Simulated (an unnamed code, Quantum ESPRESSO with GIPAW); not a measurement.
## 19F and 39K NMR of K2GeF6, calculated

Wanted: NMR shieldings and quadrupolar couplings for each site of K2GeF6.

Method: DFT, PBEsol, plane-wave PAW (pslibrary 1.0.0 recipes), scalar-relativistic, GIPAW; a patched development version of the program, in Quantum ESPRESSO with GIPAW 8.0dev (patched build).

## Step 1: Set-up

It takes space group P6_3mc (No. 186, hexagonal). Conventional cell: a = 5.685 Å, b = 5.685 Å, c = 9.227 Å, α = 90.00°, β = 90.00°, γ = 120.00°. Nearest to Ge lie 6 F at 1.82 Å. Nearest to K lie 12 F at 2.80 to 2.88 Å. Nearest to K lie 12 F at 2.77 to 3.04 Å. Nearest to F lie 1 Ge at 1.82 Å and 4 K at 2.77 to 3.04 Å. F has 1 Ge at 1.82 Å and 4 K at 2.80 to 2.88 Å nearest. Farther neighbours and most contacts between anions are not listed.

The cell is a computed entry of the Materials Project; it need not be the form that is stable at ambient conditions.

This structure had its atoms relaxed beforehand (DFT, PBEsol, plane-wave PAW (pslibrary 1.0.0 recipes), Quantum ESPRESSO with GIPAW), starting from the database entry, since shieldings follow bond lengths closely.

## Step 2: The SCF step

GIPAW is a response on top of the ground state, so the wavefunctions come first. Their errors pass straight into the induced current, hence the tight threshold. No empty states are asked for: the response is solved without them. The mesh has a spacing of 0.43 Å⁻¹ at most. The PAW files were made with ld1.x from the pslibrary 1.0.0 recipes, with GIPAW reconstruction switched on (the recipe of F slightly mended, as the packaged one fails to give a sound file).

Contents of scf.in:

```
&control
  calculation = 'scf'
  prefix = 'x'
  outdir = './tmp/'
  pseudo_dir = './'
/
&system
  ibrav = 0
  nat = 18
  ntyp = 3
  ecutwfc = 55
  ecutrho = 330
  nbnd = 74
/
&electrons
  conv_thr = 1.0d-10
  mixing_beta = 0.7
  electron_maxstep = 100
/
ATOMIC_SPECIES
  Ge 72.630 Ge.pbesol-dn-kjpaw_psl.1.0.0-gipaw.UPF
  K 39.098 K.pbesol-spn-kjpaw_psl.1.0.0-gipaw.UPF
  F 18.998 F.pbesol-n-kjpaw_psl.1.0.0-gipaw.UPF
CELL_PARAMETERS angstrom
  5.68504609 0.00000000 0.00000000
  -2.84252305 4.92339434 0.00000000
  0.00000000 0.00000000 9.22683612
ATOMIC_POSITIONS crystal
  Ge 0.33333333 0.66666667 0.25734632
  Ge 0.66666667 0.33333333 0.75734632
  K 0.33333333 0.66666667 0.87330900
  K 0.66666667 0.33333333 0.37330900
  K -0.00000000 0.00000000 0.59736892
  K 0.00000000 0.00000000 0.09736892
  F 0.82050393 0.17949607 0.86584362
  F 0.64100785 0.82050393 0.36584362
  F 0.17949607 0.35899215 0.36584362
  F 0.82050393 0.64100785 0.86584362
  F 0.35899215 0.17949607 0.86584362
  F 0.17949607 0.82050393 0.36584362
  F 0.48304698 0.51695302 0.14148263
  F 0.96609397 0.48304698 0.64148263
  F 0.51695302 0.03390603 0.64148263
  F 0.48304698 0.96609397 0.14148263
  F 0.03390603 0.51695302 0.14148263
  F 0.51695302 0.48304698 0.64148263
K_POINTS automatic
  3 3 2 0 0 0
```

Command:

```sh
$ mpirun -np 4 pw.x -nk 4 -in scf.in > scf.out
```

Log:

```text
using ibrav=0 with symmetry is DISCOURAGED, use correct ibrav instead

     bravais-lattice index     =            0
     lattice parameter (alat)  =      10.7432  a.u.
     unit-cell volume          =    1742.8019 (a.u.)^3
     number of atoms/cell      =           18
     number of atomic types    =            3
     number of electrons       =       148.00
     number of Kohn-Sham states=           74
     kinetic-energy cutoff     =      55.0000  Ry
     charge density cutoff     =     330.0000  Ry
     scf convergence threshold =      1.0E-10
     mixing beta               =       0.7000
     number of iterations used =            8  plain     mixing
     Exchange-correlation= SLA-PW-PSX-PSC
                           (   1   4  10   8   0   0   0)
[...]
Ge               14.00    72.63000     Ge( 1.00)
     K                 9.00    39.09800     K ( 1.00)
     F                 7.00    18.99800     F ( 1.00)

     12 Sym. Ops. (no inversion) found ( 6 have fractional translation)
[...]
number of k points=     6
[...]
Dense  grid:   176375 G-vectors     FFT dimensions: (  64,  64, 108)

     Smooth grid:    96233 G-vectors     FFT dimensions: (  54,  54,  90)

     Check: negative core charge=   -0.000003

     Initial potential from superposition of free atoms

     starting charge     147.9243, renormalised to     148.0000
     Starting wfcs are   98 randomized atomic wfcs

     Self-consistent Calculation

     iteration #  1     ecut=    55.00 Ry     beta= 0.70
     Davidson diagonalization with overlap
     ethr =  1.00E-02,  avg # of iterations =  2.0

     total energy              =   -1776.57282516 Ry
     estimated scf accuracy    <       1.85884711 Ry

     iteration #  2     ecut=    55.00 Ry     beta= 0.70
     Davidson diagonalization with overlap
     ethr =  1.26E-03,  avg # of iterations =  3.0

     total energy              =   -1777.15989280 Ry
     estimated scf accuracy    <       1.76989423 Ry

     iteration #  3     ecut=    55.00 Ry     beta= 0.70
     Davidson diagonalization with overlap
     ethr =  1.20E-03,  avg # of iterations =  3.0

     total energy              =   -1777.47888504 Ry
     estimated scf accuracy    <       0.01149575 Ry

[...]
total energy              =   -1777.48663970 Ry
[...]
iteration # 13     ecut=    55.00 Ry     beta= 0.70
     Davidson diagonalization with overlap
     ethr =  6.50E-13,  avg # of iterations =  2.0

     total energy              =   -1777.48663970 Ry
     estimated scf accuracy    <          1.4E-10 Ry

     iteration # 14     ecut=    55.00 Ry     beta= 0.70
     Davidson diagonalization with overlap
     ethr =  1.00E-13,  avg # of iterations =  4.0

     End of self-consistent calculation
     [one-electron energies left out]

!    total energy              =   -1777.48663970 Ry
     total all-electron energy =    -15592.595986 Ry
     estimated scf accuracy    <          7.3E-13 Ry

     The total energy is the sum of the following terms:
     one-electron contribution =    -750.71480175 Ry
     hartree contribution      =     464.38013368 Ry
     xc contribution           =    -236.41582778 Ry
     ewald contribution        =    -682.41054245 Ry
     one-center paw contrib.   =    -572.32560141 Ry

     convergence has been achieved in  14 iterations
[...]
JOB DONE.
```

Elapsed: 1.8 min, on 4 MPI ranks of Arm Neoverse V1, shared host; peak memory 1.5 GiB.

It converged in 14 cycles to an estimated accuracy of 7e-13 Ry, on 6 irreducible k-points.

## Step 3: Magnetic response

The job finds the current that a weak uniform field induces (applied as a long wave, q_gipaw) and the field that this current makes at each nucleus. On atoms with p or d valence electrons much of the paramagnetic part arises close to the nucleus, where the PAW partial waves rebuild the true states. pawproj makes the reconstruction use the PAW data sets' own projectors.

Contents of nmr.in:

```
&inputgipaw
  job = 'nmr'
  prefix = 'x'
  tmp_dir = './tmp/'
  restart_mode = 'from_scratch'
  verbosity = 'low'
  q_gipaw = 0.01
  spline_ps = .true.
  conv_threshold = 1.0d-11
  use_nmr_macroscopic_shape = .false.
  pawproj(1) = .true.
  pawproj(2) = .true.
  pawproj(3) = .true.
/
```

Command:

```sh
$ mpirun -np 4 gipaw.x -in nmr.in > nmr.out
```

Log:

```text
[banner, memory and clock lines left out]
[a note of our patched build left out]

     Parallelizing q-star over 1 images

     IMPORTANT: XC functional enforced from input :
     Exchange-correlation= PBESOL
                           (   1   4  10   8   0   0   0)
     Any further DFT definition will be discarded
     Please, verify this is what you really want

     Check: negative core charge=   -0.000003
[...]
projs nearly linearly dependent: l=0  n1,n2= 1, 2  s=  0.99583929
[...]
WARNING: some symmetry operations do not permute x, y and z, so the susceptibility and the shape term are
     wrong: all shieldings move alike (in wurtzite BN nosym gave 13 and 6 ppm more at 3 and 6 points an axis).
     Run pw.x with nosym, and raise the mesh until the susceptibility stays

     alpha_pv=     50.5429 eV

     spline_ps is .false., expect some extrapolation errors

     q-space interpolation up to    66.00 Rydberg

     GIPAW job: nmr
     NMR macroscopic correction: no
[...]
Computing the magnetic susceptibility     isolve=0    ethr=  0.1000E-10
     Starting from scratch
     k-point #    1 of     6      pool #  1    cpu time:       2.4
[...]
End of magnetic susceptibility calculation

     f-sum rule (1st term):
          -119.1873         -0.0000         -0.0000
            -0.0000       -119.1873          0.0000
             0.0000          0.0000       -119.1685

     f-sum rule (2nd term):
            -4.7829         -0.0000          0.0000
            -0.0000         -4.7829         -0.0000
             0.0000         -0.0000         -4.7977

     f-sum rule (should be  -123.9321):
          -123.9702         -0.0000         -0.0000
            -0.0000       -123.9702          0.0000
             0.0000         -0.0000       -123.9662

[... susceptibilities left out ...]
     Contributions to the NMR chemical shifts: -------------------------------

     Macroscopic shape contribution in ppm:                    0.00
             0.0000          0.0000          0.0000
             0.0000          0.0000          0.0000
             0.0000          0.0000          0.0000

     Core contribution in ppm:

     Atom  1  Ge  pos: ( -0.000000  0.577350  0.417673)  core sigma:        2450.56
     Atom  2  Ge  pos: (  0.500000  0.288675  1.229174)  core sigma:        2450.56
     Atom  3  K   pos: ( -0.000000  0.577350  1.417381)  core sigma:        1192.38
     Atom  4  K   pos: (  0.500000  0.288675  0.605881)  core sigma:        1192.38
     Atom  5  K   pos: (  0.000000  0.000000  0.969530)  core sigma:        1192.38
     Atom  6  K   pos: (  0.000000  0.000000  0.158030)  core sigma:        1192.38
     Atom  7  F   pos: (  0.730756  0.155448  1.405265)  core sigma:         305.83
     Atom  8  F   pos: (  0.230756  0.710577  0.593765)  core sigma:         305.83
     Atom  9  F   pos: ( -0.000000  0.310896  0.593765)  core sigma:         305.83
     Atom 10  F   pos: (  0.500000  0.555129  1.405265)  core sigma:         305.83
     Atom 11  F   pos: (  0.269244  0.155448  1.405265)  core sigma:         305.83
     Atom 12  F   pos: ( -0.230756  0.710577  0.593765)  core sigma:         305.83
     Atom 13  F   pos: (  0.224570  0.447694  0.229626)  core sigma:         305.83
     Atom 14  F   pos: (  0.724570  0.418331  1.041127)  core sigma:         305.83
     Atom 15  F   pos: (  0.500000  0.029363  1.041127)  core sigma:         305.83
     Atom 16  F   pos: ( -0.000000  0.836662  0.229626)  core sigma:         305.83
     Atom 17  F   pos: ( -0.224570  0.447694  0.229626)  core sigma:         305.83
     Atom 18  F   pos: (  0.275430  0.418331  1.041127)  core sigma:         305.83

     Bare contribution in ppm:

     Atom  1  Ge  pos: ( -0.000000  0.577350  0.417673)  bare sigma:          26.31
[...]
Atom  2  Ge  pos: (  0.500000  0.288675  1.229174)  bare sigma:          26.31
[...]
Atom  3  K   pos: ( -0.000000  0.577350  1.417381)  bare sigma:         121.28
[...]
Atom  4  K   pos: (  0.500000  0.288675  0.605881)  bare sigma:         121.28
[...]
Atom  5  K   pos: (  0.000000  0.000000  0.969530)  bare sigma:         123.38
[...]
Atom  6  K   pos: (  0.000000  0.000000  0.158030)  bare sigma:         123.38
[...]
Atom  7  F   pos: (  0.730756  0.155448  1.405265)  bare sigma:          79.79
[...]
Atom  8  F   pos: (  0.230756  0.710577  0.593765)  bare sigma:          79.79
[...]
Atom  9  F   pos: ( -0.000000  0.310896  0.593765)  bare sigma:          79.79
[...]
Atom 10  F   pos: (  0.500000  0.555129  1.405265)  bare sigma:          79.79
[...]
Atom 11  F   pos: (  0.269244  0.155448  1.405265)  bare sigma:          79.79
[...]
Atom 12  F   pos: ( -0.230756  0.710577  0.593765)  bare sigma:          79.79
[...]
Atom 13  F   pos: (  0.224570  0.447694  0.229626)  bare sigma:          77.70
[...]
Atom 14  F   pos: (  0.724570  0.418331  1.041127)  bare sigma:          77.70
[...]
Atom  9  F   pos: ( -0.000000  0.310896  0.593765)  para_oo sigma:          -0.70
[...]
Atom 10  F   pos: (  0.500000  0.555129  1.405265)  para_oo sigma:          -0.70
[...]
Atom 11  F   pos: (  0.269244  0.155448  1.405265)  para_oo sigma:          -0.70
[...]
Atom 12  F   pos: ( -0.230756  0.710577  0.593765)  para_oo sigma:          -0.70
[...]
Atom 13  F   pos: (  0.224570  0.447694  0.229626)  para_oo sigma:          -0.76
[...]
Atom 14  F   pos: (  0.724570  0.418331  1.041127)  para_oo sigma:          -0.76
[...]
Atom 15  F   pos: (  0.500000  0.029363  1.041127)  para_oo sigma:          -0.76
[...]
Atom 16  F   pos: ( -0.000000  0.836662  0.229626)  para_oo sigma:          -0.76
[...]
Atom 17  F   pos: ( -0.224570  0.447694  0.229626)  para_oo sigma:          -0.76
[...]
Atom 18  F   pos: (  0.275430  0.418331  1.041127)  para_oo sigma:          -0.76
[...]
Paramagnetic US L_R Q_R contribution in ppm:

     Atom  1  Ge  pos: ( -0.000000  0.577350  0.417673)  para_lq sigma:       -1212.23
[...]
Atom  2  Ge  pos: (  0.500000  0.288675  1.229174)  para_lq sigma:       -1212.23
[...]
Atom  3  K   pos: ( -0.000000  0.577350  1.417381)  para_lq sigma:         102.12
[...]
Atom  4  K   pos: (  0.500000  0.288675  0.605881)  para_lq sigma:         102.12
[...]
Atom  5  K   pos: (  0.000000  0.000000  0.969530)  para_lq sigma:         103.40
[...]
Atom  6  K   pos: (  0.000000  0.000000  0.158030)  para_lq sigma:         103.40
[...]
Atom  7  F   pos: (  0.730756  0.155448  1.405265)  para_lq sigma:        -326.83
[...]
Atom  8  F   pos: (  0.230756  0.710577  0.593765)  para_lq sigma:        -326.83
[...]
Atom  9  F   pos: ( -0.000000  0.310896  0.593765)  para_lq sigma:        -326.83
[...]
Atom 10  F   pos: (  0.500000  0.555129  1.405265)  para_lq sigma:        -326.83
[...]
Atom 11  F   pos: (  0.269244  0.155448  1.405265)  para_lq sigma:        -326.83
[...]
Atom 12  F   pos: ( -0.230756  0.710577  0.593765)  para_lq sigma:        -326.83
[...]
Atom 13  F   pos: (  0.224570  0.447694  0.229626)  para_lq sigma:        -327.32
[...]
Atom 14  F   pos: (  0.724570  0.418331  1.041127)  para_lq sigma:        -327.32
[...]
Atom 15  F   pos: (  0.500000  0.029363  1.041127)  para_lq sigma:        -327.32
[...]
Atom 16  F   pos: ( -0.000000  0.836662  0.229626)  para_lq sigma:        -327.32
[...]
Atom 17  F   pos: ( -0.224570  0.447694  0.229626)  para_lq sigma:        -327.32
[...]
Atom 18  F   pos: (  0.275430  0.418331  1.041127)  para_lq sigma:        -327.32
[...]
Total NMR chemical shifts in ppm: ---------------------------------------
     (adopting the Simpson convention for anisotropy and asymmetry)-----------

     Atom  1  Ge  pos: ( -0.000000  0.577350  0.417673)  Total sigma:        1522.30
          1524.8066         -0.0000         -0.0000
            -0.0000       1524.8066          0.0000
            -0.0000          0.0000       1517.2718

     Ge      1    anisotropy:     -7.53    eta:    0.0000
[...]
Atom  2  Ge  pos: (  0.500000  0.288675  1.229174)  Total sigma:        1522.30
[... its tensor is left out ...]
     Atom  3  K   pos: ( -0.000000  0.577350  1.417381)  Total sigma:        1201.46
          1202.7240         -0.0000          0.0000
            -0.0000       1202.7240         -0.0000
             0.0000         -0.0000       1198.9404

     K       3    anisotropy:     -3.78    eta:    0.0000
[...]
Atom  4  K   pos: (  0.500000  0.288675  0.605881)  Total sigma:        1201.46
[... its tensor is left out ...]
     Atom  5  K   pos: (  0.000000  0.000000  0.969530)  Total sigma:        1220.21
          1222.8985         -0.0000          0.0000
            -0.0000       1222.8985          0.0000
             0.0000          0.0000       1214.8409

     K       5    anisotropy:     -8.06    eta:    0.0000
[...]
Atom  6  K   pos: (  0.000000  0.000000  0.158030)  Total sigma:        1220.21
[... its tensor is left out ...]
     Atom  7  F   pos: (  0.730756  0.155448  1.405265)  Total sigma:         238.88
           266.8587        -43.7673         67.9945
           -43.7673        216.3206        -39.2566
            67.6295        -39.0459        233.4610

     F       7    anisotropy:    161.30    eta:    0.1104
[...]
Atom  8  F   pos: (  0.230756  0.710577  0.593765)  Total sigma:         238.88
[... its tensor is left out ...]
     Atom  9  F   pos: ( -0.000000  0.310896  0.593765)  Total sigma:         238.88
[... its tensor is left out ...]
     Atom 10  F   pos: (  0.500000  0.555129  1.405265)  Total sigma:         238.88
[... its tensor is left out ...]
     Atom 11  F   pos: (  0.269244  0.155448  1.405265)  Total sigma:         238.88
[... its tensor is left out ...]
     Atom 12  F   pos: ( -0.230756  0.710577  0.593765)  Total sigma:         238.88
[... its tensor is left out ...]
     Atom 13  F   pos: (  0.224570  0.447694  0.229626)  Total sigma:         227.32
           248.8698        -40.3581        -60.5731
           -40.3581        202.2682         34.9719
           -60.9539         35.1917        230.8367

     F      13    anisotropy:    145.98    eta:    0.0062
[...]
Atom 14  F   pos: (  0.724570  0.418331  1.041127)  Total sigma:         227.32
[... its tensor is left out ...]
     Atom 15  F   pos: (  0.500000  0.029363  1.041127)  Total sigma:         227.32
[... its tensor is left out ...]
     Atom 16  F   pos: ( -0.000000  0.836662  0.229626)  Total sigma:         227.32
[... its tensor is left out ...]
     Atom 17  F   pos: ( -0.224570  0.447694  0.229626)  Total sigma:         227.32
[... its tensor is left out ...]
     Atom 18  F   pos: (  0.275430  0.418331  1.041127)  Total sigma:         227.32
[... its tensor is left out ...]
```

Wall time 19 min (4 MPI ranks); peak memory 0.98 GiB.

The f-sum rule is met to 0.038 of 123.9 (0.03 %). Converged shieldings require that this miss be small, but a small miss does not prove them. gipaw.x warns that with these symmetry operations the susceptibility and the shape term are unreliable; the other terms are not touched.

From the symmetric part of each tensor, with principal values σ11 ≤ σ22 ≤ σ33: σ_iso is their mean, the span is σ33 − σ11 and the skew 3(σ_iso − σ22)/span. (gipaw.x prints an anisotropy in another convention.)

```tsv
site	atom no.	atoms in cell	σ_iso (ppm)	span (ppm)	skew
Ge	1	2	1522	8	-1.00
K(1)	3	2	1201.5	3.8	-1.00
K(2)	5	2	1220.2	8.1	-1.00
F(1)	7	6	238.9	167.2	0.86
F(2)	13	6	227.3	146.3	0.99
```

The macroscopic shape term is switched off. For a spherical sample the valence susceptibility of this run would add about 8 ppm to every site, a rough estimate, since the susceptibility converges slowly and lacks part of the PAW terms, above all in hexagonal and trigonal cells. Differences within the crystal don't depend on it, but shieldings of different compounds can't be compared to better than a few ppm without it.

An axis of order three or more runs through Ge, K(1) and K(2), so two principal values coincide and the skew is ±1. In this run the largest span is that of F(1) (site symmetry m), with principal values 179.2, 191.1 and 346.4 ppm. On F(1) the most shielded direction lies along its short bond to Ge: a field along the bond can't mix the bonding orbital with those across it, so the paramagnetic term is smallest there. On F(2) the most shielded direction lies along its short bond to Ge: a field along the bond can't mix the bonding orbital with those across it, so the paramagnetic term is smallest there.

How the isotropic values are made up (ppm). The core part is that of the free atom's core; bare is the current of the smooth valence states; the last two are what the PAW spheres add to the diamagnetic and the paramagnetic current:

```tsv
site	core	bare	reconstruction, dia	reconstruction, para
Ge	2450.6	26.3	284.0	-1238.6
K(1)	1192.4	121.3	-3.5	-108.7
K(2)	1192.4	123.4	-3.5	-92.1
F(1)	305.8	79.8	43.0	-189.7
F(2)	305.8	77.7	42.9	-199.1
```

[end of part 1 of 2]

[Banner, clock, file and message-heading lines were taken out of the pw.x and gipaw.x logs.]

[Logs are printed without paths, hosts, clocks, repeated set-up lines and the standing remarks that a program may print on its own settings, such as how far it seeks lower states.]

[Hosts, paths, dates, database ids (printed as entryN), source tags and the programs' standing remarks are cut or masked in the printed files.]

[Where no reference line passes its bar on scatter, no shift is given, so a measured shift of this compound may stand uncompared.]
